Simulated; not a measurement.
# Cost against accuracy in the optics of WS2I2 (model structure)

Settings are changed, step by step, from a base run on WS2I2 (model structure). The structure is a model built here, which may or may not match a known phase.

Method: DFT, PBE, plane-wave PAW, default files, scalar-relativistic, independent-particle optical response without local fields.

## (1) Starting point

The cell holds 5 atoms: 1 W, 2 I and 2 S. Its edges and angles: a = 4.208 Å, b = 4.384 Å, c = 35.802 Å, α = 90.0°, β = 90.0°, γ = 90.0°. All O replaced by S in a single layer of WI2O2. Vacuum lies along c. The height across the vacuum is the one that the program set for its solve, not the one typed.

## (2) Relaxation

Spectra hang on bond lengths, so the cell is first brought to its minimum.

This step: DFT, PBE, plane-wave PAW, default files, scalar-relativistic, relaxation.

input.yaml reads:

```yaml
crystal:
  lattice:
    - [4.20843091, 0.0, 0.0]
    - [0.0, 4.38413773, 0.0]
    - [0.0, 0.0, 21.34500075]
  atoms:
    - { symbol: W, position: [0.0, 0.0, 0.5] }
    - { symbol: I, position: [0.0, 0.0, 0.64057105] }
    - { symbol: I, position: [0.0, 0.0, 0.35942895] }
    - { symbol: S, position: [0.5, 0.0, 0.5] }
    - { symbol: S, position: [0.0, 0.5, 0.5] }
  periodic: [true, true, false]
kpoints:
  mp_grid: { grid: [6, 6, 1] }
scf:
  occupations: { method: fermi_dirac, width: 0.05 }
hamiltonian:
  xc: pbe
  pseudopotentials: { kind: paw }
output:
  forces: true
  stress: true
relax:
  f_tol: 0.02
  max_steps: 50
  cell: {}
```

Started as:

```bash
$ dft run input.yaml --threads 4 --pin off --max-ram 8192MiB --backend cpu --events-out ev --progress --plain --runs-dir out
```

Numbers of over 12 decimals in the logs are rounded to 6 here.

The program printed:

```text
[...]
F+E_penalty+E_count = -27215.17719756 eV   max|allowed force component| = 1.303e-4 eV/Å   (the final SCF, on the basis selected at the relaxed cell)
  cell:  # Å, volume = 764.0033 Å³
    - [4.618420, 0, 0]
    - [0, 4.620565, 0]
    - [0, 0, 35.801957]
  atoms:
    - { symbol: W, position: [0, 0, 0.298098] }
    - { symbol: I, position: [0, 0, 0.375268] }
    - { symbol: I, position: [0, 0, 0.220928] }
    - { symbol: S, position: [0.5, 0, 0.298098] }
    - { symbol: S, position: [0, 0.500000, 0.298098] }
[key lines of the parts left out:]
SCF converged after 10 iterations
Free energy (F): -27215.177198 eV
Fermi energy:    -5.672158 eV
P = ½ c Tr σ = 0.0200 N/m
```

Run time: 43 s. Hardware: 4 threads of Intel Xeon Platinum 8488C (Sapphire Rapids), shared host; peak memory 1.3 GiB.

With the open boundary the program solves in a cell lengthened to 35.8 Å along the normal; volumes below are of that cell.

The steps of the relaxation:

```
step  energy less that of the first step (eV)  largest force component (eV/Å)  volume (Å³)
   1                                   0.0000                          1.0093       660.56
   2                                  -1.1323                          0.5805       711.84
   3                                  -1.3975                          0.4944       748.45
   4                                  -1.4428                          0.0229       768.73
   5                                  -1.4453                          0.0004       764.41
   6                                  -1.4457                          0.0003       764.00
  7*                                  -1.4492                          0.0001       764.00
```

Relaxation steps marked * repeat the geometry before them on a plane-wave basis chosen anew for their cell, so energy and pressure can jump there.

The run keeps the 8 symmetry operations that it works with, so distortions that break them were not tested.

```csv
cell as run,before,after,change
a (Å),4.208,4.618,+9.7 %
b (Å),4.384,4.621,+5.4 %
```

The atoms that moved most (Å, along periodic axes as changes of fractional coordinates times the final cell, across vacuum about the mean position):

```csv
atom,dx,dy,dz,length
I2,0.000,0.000,-0.238,0.238
I3,0.000,0.000,0.238,0.238
```

The relaxation ends with a largest force component of 1.3e-4 eV/Å.

## (3) Spectrum

The spectrum is a sum over vertical transitions between filled and empty bands at the fixed density, so many empty bands are needed.

This step: DFT, PBE, plane-wave PAW, default files, scalar-relativistic, independent-particle optical response without local fields.

input.yaml reads:

```yaml
crystal:
  lattice:
    - [4.6184203033, 0.0, 0.0]
    - [0.0, 4.6205645068, 0.0]
    - [0.0, 0.0, 20.53]
  atoms:
    - { symbol: W, position: [0.0, 0.0, 0.5] }
    - { symbol: I, position: [0.0, 0.0, 0.6345756345] }
    - { symbol: I, position: [0.0, 0.0, 0.3654243655] }
    - { symbol: S, position: [0.5, 0.0, 0.5] }
    - { symbol: S, position: [0.0, 0.5, 0.5] }
kpoints:
  mp_grid: { grid: [8, 8, 1] }
scf:
  occupations: { method: fermi_dirac, width: 0.1 }
hamiltonian:
  xc: pbe
  pseudopotentials: { kind: paw }
output:
  optics:
    e_range: [0, 10]
    de: 0.05
    sigma: 0.1
    drude_damping: 0.05
    nscf_kmesh: { grid: [12, 12, 1] }
    bands: { spectra_wanted_up_to: 10 }
```

The program printed:

```text
[...]
Crystal: 5 atoms, lattice volume = 438.104 Å³
Basis set: ecut = 420 eV, 8573 PW (Γ)
Bands: 36, of which v1, the nominal top of the filled ones, is band 30 counted from 1 (29 counted from 0)
[...]
k-points: 25 of 64
[...]
SCF 1 converged in 10 iterations: F = -27215.230681 eV  dr2 = 9.45e-13
[...]
SCF converged after 10 iterations
Free energy (F): -27215.230681 eV
[...]
Fermi energy:    -1.690239 eV
[...]
(head of the table of spectra)
# intraband_term = drude
# n_periodic_directions = 2
# eps1_interband_at_0(xx yy zz xy xz yz) = 11.842720 11.817963 6.792556 0.000000 0.000000 0.000000
# eps1_interband_at_0_completed(xx yy zz) = 11.871993 11.847233 6.820987
# k_sum = mesh_cells
# eps2_relative_error = 0.0020
# drude_weight_relative_error = 0.0019
# eps1_interband_at_0_relative_error = 0.0037
# f_sum_interband_n_eff(xx yy zz) = 35.097402 35.097010 35.811070
# f_sum_interband_n_eff_momentum_only(xx yy zz) = 32.356247 32.354227 33.391444
# fermi_ev = -1.679947
# fermi_mp_grid = 12 12 1
# fermi_mp_shift = 0 0 0
# occupation_method = fermi_dirac
# smearing_width_ev = 1e-1
# drude_damping_ev = 5e-2
# drude_plasma_energy_squared_ev2(xx yy zz xy xz yz) = 2.763836 2.764724 0.000000 0.000000 0.000000 0.000000
# drude_plasma_energy_ev(xx yy zz) = 1.662479 1.662746 0.000000
# f_sum_intraband_n_eff(xx yy zz) = 0.878163 0.878445 0.000000
# f_sum_n_eff(xx yy zz) = 35.975565 35.975455 35.811070 of n_electrons = 60.000000
```

Run time: 1.7 min. Hardware: 4 threads; peak memory 2.7 GiB.

Read-outs, printed or worked out from the files:

* bands summed: 92
* spectra valid up to: 16.12 eV
* program's estimate of the k-sum error in Im epsilon: 0.2 %
* electrons in the f-sum: 35.98

The absorbance of the free sheet, E ∥ x or y has structure finer than the step of the table below, so its rows give means over 0.5 eV, whole bins alone (the curve runs from 0.3 to 10 eV). Peaks (eV: height): 0.95: 21.5, 1.90: 9.49, 5.50: 8.81, 8.70: 13.4.

Table of absorbance of the free sheet, E ∥ x or y by photon energy; means over each step:

photon energy (eV), absorbance of the free sheet, E ∥ x or y (%) and a bar from the least value:
```
      1.0       15.2 ##############################
      1.5        7.9 ##############
      2.0        7.2 ############
      2.5        5.1 #######
      3.0        2.5 ##
      3.5        1.9 
      4.0        2.4 #
      4.5        3.2 ###
      5.0        6.8 ###########
      5.5        7.2 ############
      6.0        6.7 ###########
      6.5        6.0 #########
      7.0        5.8 #########
      7.5        6.9 ###########
      8.0       10.4 ###################
      8.5       12.2 #######################
      9.0       11.5 ######################
      9.5       11.6 ######################
```

## (4) Spin-orbit coupling

Does spin-orbit coupling matter here? It needs spinor wave functions, so it costs several times more.

This step: DFT, PBE, plane-wave PAW, default files, with spin-orbit coupling, independent-particle optical response without local fields.

Edit input.yaml of step 3 so:

```diff
@@ -17,3 +17,6 @@
   xc: pbe
-  pseudopotentials: { kind: paw }
+  pseudopotentials: { kind: paw_fr }
+magnetization:
+  noncollinear: true
+  spin_orbit: true
 output:
```

The program printed:

```text
Engine: dft, x86_64-unknown-linux-gnu
Pseudopotentials: kind: paw_fr
Pseudopotential: W, paw_fr, valence charge 14, recommended cutoff 420 eV (normal), W.paw#standard-fr
Pseudopotential: I, paw_fr, valence charge 17, recommended cutoff 420 eV (normal), I.paw#standard-fr
Pseudopotential: S, paw_fr, valence charge 6, recommended cutoff 420 eV (normal), S.paw#standard-fr
Functional definition: PBE
  parameter kappa = 0.804
  parameter beta = 0.066725
  exchange = pbe_x(kappa = kappa, mu = beta*pi^2/3)
  correlation = pbe_c(beta = beta)
non-collinear run that drives no moment, with spin-orbit: no starting moment large enough to seed its density (crystal.atoms[].spin), no starting occupations that ask for one, no magnetisation constraint and no magnetic field, so the semilocal B_xc is pinned to zero
Crystal: 5 atoms, lattice volume = 438.104 Å³
Basis set: ecut = 420 eV, 8573 PW (Γ)
Bands: 72, of which v1, the nominal top of the filled ones, is band 60 counted from 1 (59 counted from 0)
Symmetry: 8 space group operations + 8 with time reversal
Magnetic group: BNS 47.250 (UNI 348), of the structure as read, at distance tolerance 7.6e-5 Å
k-points: 25 of 64
Projection manifold: j_resolved (fully-relativistic pseudo-atomic orbitals)
Non-local potential: W, projectors of the file, l = 0: 3, l = 1: 4, l = 2: 4, l = 3: 2
Non-local potential: I, projectors of the file, l = 0: 2, l = 1: 4, l = 2: 4, l = 3: 4
Non-local potential: S, projectors of the file, l = 0: 2, l = 1: 4, l = 2: 4
PAW form: soft (Blöchl's): semilocal exchange-correlation on the pseudo side does not see the compensation charge
PAW one-centre angular grid: W, 590 points (default); XC on 64 Gauss nodes
PAW one-centre angular grid: I, 590 points (default); XC on 96 Gauss nodes
PAW one-centre angular grid: S, 110 points (default); XC on 64 Gauss nodes
Initial density: superposition of atomic densities (neutral atoms: chi_scale 0, normalization atom)
Initial wavefunctions: pseudopotential atomic-orbital guess
Functional: x = pbe(κ = 0.804, μ = 0.219515), c = pbe(β = 0.066725)
SCF iter   1: F=—  HF=-27246.798096 eV  |F-HF|=—  |Δ(HF+E_count)|=         —  Δρ=2.42e-2  dr2=4.19e0  dr2_m=0.00e0 (ungated)  ethr=3.10e-3  |M|=0.00e0 ∫|m|=0.00e0 μB  |m|>n=0.0e0 m-floor=0.0e0 τ_xc=0.0e0  β_m=1.00  ⟨swp⟩=12.8  Hψ=5126  notcnv=0
preconditioner: auto → LDOS  [metal: Δε(μ)=0.101 eV  Ē_g=8.122 eV  σ=0.100 eV  W_gap=0.24  n_scr=60 (ndim 8)  ℏωp=10.0 eV  f_vac=0.603  D(μ)=1.72/eV (n_scr^D=4)  β→1.0]
spin=Noncollinear: LDOS preconditioning applied to the charge; magnetization (m_x, m_y, m_z) channels mix plain (no charge-response kernel on spin).
SCF iter   2: F=—  HF=-27248.205464 eV  |F-HF|=—  |Δ(HF+E_count)|=    1.41e0  Δρ=4.19e-2  dr2=1.80e1  dr2_m=0.00e0 (ungated)  ethr=3.10e-3  |M|=0.00e0 ∫|m|=0.00e0 μB  |m|>n=0.0e0 m-floor=0.0e0 τ_xc=0.0e0  β_m=0.50  ⟨swp⟩=4.2  Hψ=2458  notcnv=0  defer=38  recentre
SCF iter   3: F=—  HF=-27246.126324 eV  |F-HF|=—  |Δ(HF+E_count)|=    2.08e0  Δρ=9.44e-3  dr2=6.32e-1  dr2_m=0.00e0 (ungated)  ethr=3.10e-3  |M|=0.00e0 ∫|m|=0.00e0 μB  |m|>n=0.0e0 m-floor=0.0e0 τ_xc=0.0e0  β_m=0.81  ⟨swp⟩=4.0  Hψ=2012  notcnv=0  defer=12
SCF iter   4: F=—  HF=-27246.015034 eV  |F-HF|=—  |Δ(HF+E_count)|=   1.11e-1  Δρ=1.10e-3  dr2=1.14e-2  dr2_m=0.00e0 (ungated)  ethr=1.05e-3  |M|=0.00e0 ∫|m|=0.00e0 μB  |m|>n=0.0e0 m-floor=0.0e0 τ_xc=0.0e0  β_m=0.74  ⟨swp⟩=3.2  Hψ=1571  notcnv=0  defer=30
SCF iter   5: F=—  HF=-27246.013079 eV  |F-HF|=—  |Δ(HF+E_count)|=   1.96e-3  Δρ=3.20e-4  dr2=5.01e-4  dr2_m=0.00e0 (ungated)  ethr=1.89e-5  |M|=0.00e0 ∫|m|=0.00e0 μB  |m|>n=0.0e0 m-floor=0.0e0 τ_xc=0.0e0  β_m=0.79  ⟨swp⟩=2.3  Hψ=1346  notcnv=0  defer=30
SCF iter   6: F=—  HF=-27246.013136 eV  |F-HF|=—  |Δ(HF+E_count)|=   5.76e-5  Δρ=1.28e-4  dr2=1.33e-4  dr2_m=0.00e0 (ungated)  ethr=8.35e-7  |M|=0.00e0 ∫|m|=0.00e0 μB  |m|>n=0.0e0 m-floor=0.0e0 τ_xc=0.0e0  β_m=0.70  ⟨swp⟩=2.0  Hψ=1587  notcnv=0  defer=30
SCF iter   7: F=—  HF=-27246.013123 eV  |F-HF|=—  |Δ(HF+E_count)|=   1.29e-5  Δρ=2.56e-5  dr2=4.59e-6  dr2_m=0.00e0 (ungated)  ethr=2.21e-7  |M|=0.00e0 ∫|m|=0.00e0 μB  |m|>n=0.0e0 m-floor=0.0e0 τ_xc=0.0e0  β_m=0.67  ⟨swp⟩=2.0  Hψ=1584  notcnv=0  defer=30
SCF iter   8: F=—  HF=-27246.013260 eV  |F-HF|=—  |Δ(HF+E_count)|=   1.37e-4  Δρ=6.80e-6  dr2=2.88e-7  dr2_m=0.00e0 (ungated)  ethr=7.64e-9  |M|=0.00e0 ∫|m|=0.00e0 μB  |m|>n=0.0e0 m-floor=0.0e0 τ_xc=0.0e0  β_m=0.75  ⟨swp⟩=2.0  Hψ=1594  notcnv=0  defer=30
SCF iter   9: F=—  HF=-27246.013260 eV  |F-HF|=—  |Δ(HF+E_count)|=   1.96e-7  Δρ=1.11e-6  dr2=3.85e-9  dr2_m=0.00e0 (ungated)  ethr=4.80e-10  |M|=0.00e0 ∫|m|=0.00e0 μB  |m|>n=0.0e0 m-floor=0.0e0 τ_xc=0.0e0  β_m=0.75  ⟨swp⟩=2.2  Hψ=1194  notcnv=0  defer=30
SCF iter  10: F=—  HF=-27246.013260 eV  |F-HF|=—  |Δ(HF+E_count)|=   1.66e-8  Δρ=2.46e-7  dr2=1.93e-10  dr2_m=0.00e0 (ungated)  ethr=6.42e-12  |M|=0.00e0 ∫|m|=0.00e0 μB  |m|>n=0.0e0 m-floor=0.0e0 τ_xc=0.0e0  β_m=0.78  ⟨swp⟩=2.1  Hψ=1597  notcnv=0  defer=30
SCF iter  11: F=-27246.013260 eV  HF=-27246.013260 eV  |F-HF|=8.73e-11  |Δ(HF+E_count)|=   1.01e-9  Δρ=3.70e-8  dr2=4.36e-12  dr2_m=0.00e0 (ungated)  ethr=1.00e-12  |M|=0.00e0 ∫|m|=0.00e0 μB  |m|>n=0.0e0 m-floor=0.0e0 τ_xc=0.0e0  ⟨swp⟩=11.9  Hψ=4160  notcnv=0
SCF 1 converged in 11 iterations: F = -27246.013260 eV  dr2 = 4.36e-12
[...]
NSCF: frozen V_eff on 49 k-points
```

Elapsed: 25 min, on 4 threads; peak memory 5.5 GiB.

In the SCF lines HF is the Harris–Foulkes energy and dr2 the Hartree energy of the density residual, in eV; the loop may stop once dr2 is under the threshold and the program's other checks hold. Hψ counts applications of the Hamiltonian.

The run was cut off at the time limit after its SCF cycle had converged; no result of it is taken.

## (5) Results

What this shows: The carriers' damping of 0.05 eV is typed, not computed; it shapes the response at the lowest energies. The run has no spin polarisation; magnetic order or correlation, untested here, could change the spectrum. Spin-orbit coupling is left out of the base run although heavy atoms are present. In the base run the cell is 20.5 Å high, and the in-plane polarisability is (ε − 1) times that height over 4π; a run in another cell uses its own height. The Fermi-Dirac width of 0.1 eV acts as an electron temperature of 1200 K in the carriers' term. Besides steps told in other documents, this task had 1 step that ran out of time; those not told in a step above aren't shown.

[Logs are printed without paths, hosts, clocks, repeated set-up lines and the standing remarks that a program may print on its own settings, such as how far it seeks lower states.]

[Hosts, paths, dates, database ids (printed as entryN), source tags and the programs' standing remarks are cut or masked in the printed files.]
